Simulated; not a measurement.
## hypothetical KMn2S2: parallel and opposed starts: cost of one run

PBE with U = 4 eV on Mn d; plane-wave spin-polarised DFT, collinear, default PAW files, relaxation of atoms and cell. The cell holds 5 atoms.

Contents of input.yaml:

```yaml
crystal:
  lattice:
    - [-2.08376447, 2.08376447, 6.82708364]
    - [2.08376447, -2.08376447, 6.82708364]
    - [2.08376447, 2.08376447, -6.82708364]
  atoms:
    - { symbol: K, position: [0.0, 0.0, 0.0] }
    - { symbol: Mn, position: [0.25, 0.75, 0.5], spin: 4.5 }
    - { symbol: Mn, position: [0.75, 0.25, 0.5], spin: 4.5 }
    - { symbol: S, position: [0.35430808, 0.35430808, 0.0] }
    - { symbol: S, position: [0.64569192, 0.64569192, 0.0] }
magnetization:
  spin_polarized: true
kpoints:
  mp_grid: { grid: [10, 10, 10] }
hamiltonian:
  xc: pbe
  hubbard: { sites: [{ species: Mn, l: d, u_eff: 4.0 }] }
scf:
  occupations: { method: fermi_dirac, width: 0.05 }
  lower_state_search: "off"
relax:
  adjacent_minimum: "off"
  f_tol: 0.01
  max_steps: 60
  cell: {}
```

Command:

```bash
> dft run input.yaml --threads 2 --pin off --max-ram 5120MiB --backend cpu --events-out ev --progress --plain --runs-dir out
```

The cutoff in use is 420 eV. For reference, a run of the same kind (5 atoms, 59 k-points, 36 bands, 2,291 plane waves and two spins; 41 SCF cycles) took 64 s and 0.79 GiB on the same hardware.

**Question.** How long does this run take on 2 threads of Arm Neoverse V2, shared host, and how much memory does it need?

A cutoff of 420 eV is a sphere of radius 10.5 Å⁻¹, so a cell of 119 Å³ holds about V·G³/6π² = 2,317 plane waves. Symmetry cuts the 10×10×10 mesh from 1000 to 102 points. The run has 102 k-points, 36 bands, 2,291 plane waves and two spins. Taking the work of a cycle as k-points × spins × bands × plane waves, that is 1.7 times the reference, or 1.8 min at the reference's 41 cycles. The run needed 24 SCF cycles over 3 ionic steps, which makes it about 65 s. One copy of the wavefunctions takes 0.25 GiB at 16 bytes a coefficient, against 0.15 GiB in the reference; grids, projectors and work arrays come on top. Measured: about 71 s, with a peak of 1.1 GiB. The estimate holds within 25 %.

[Logs and program files are shortened in this print: banners, set-up blocks, solver, clock and traceback lines can be left out without a mark of their own.]

[Logs are printed without paths, hosts, clocks, repeated set-up lines and the standing remarks that a program may print on its own settings, such as how far it seeks lower states.]

[Hosts, paths, dates, database ids (printed as entryN), source tags and the programs' standing remarks are cut or masked in the printed files.]

[Where a cell is said to come from a database of computed structures, the database is the Materials Project.]
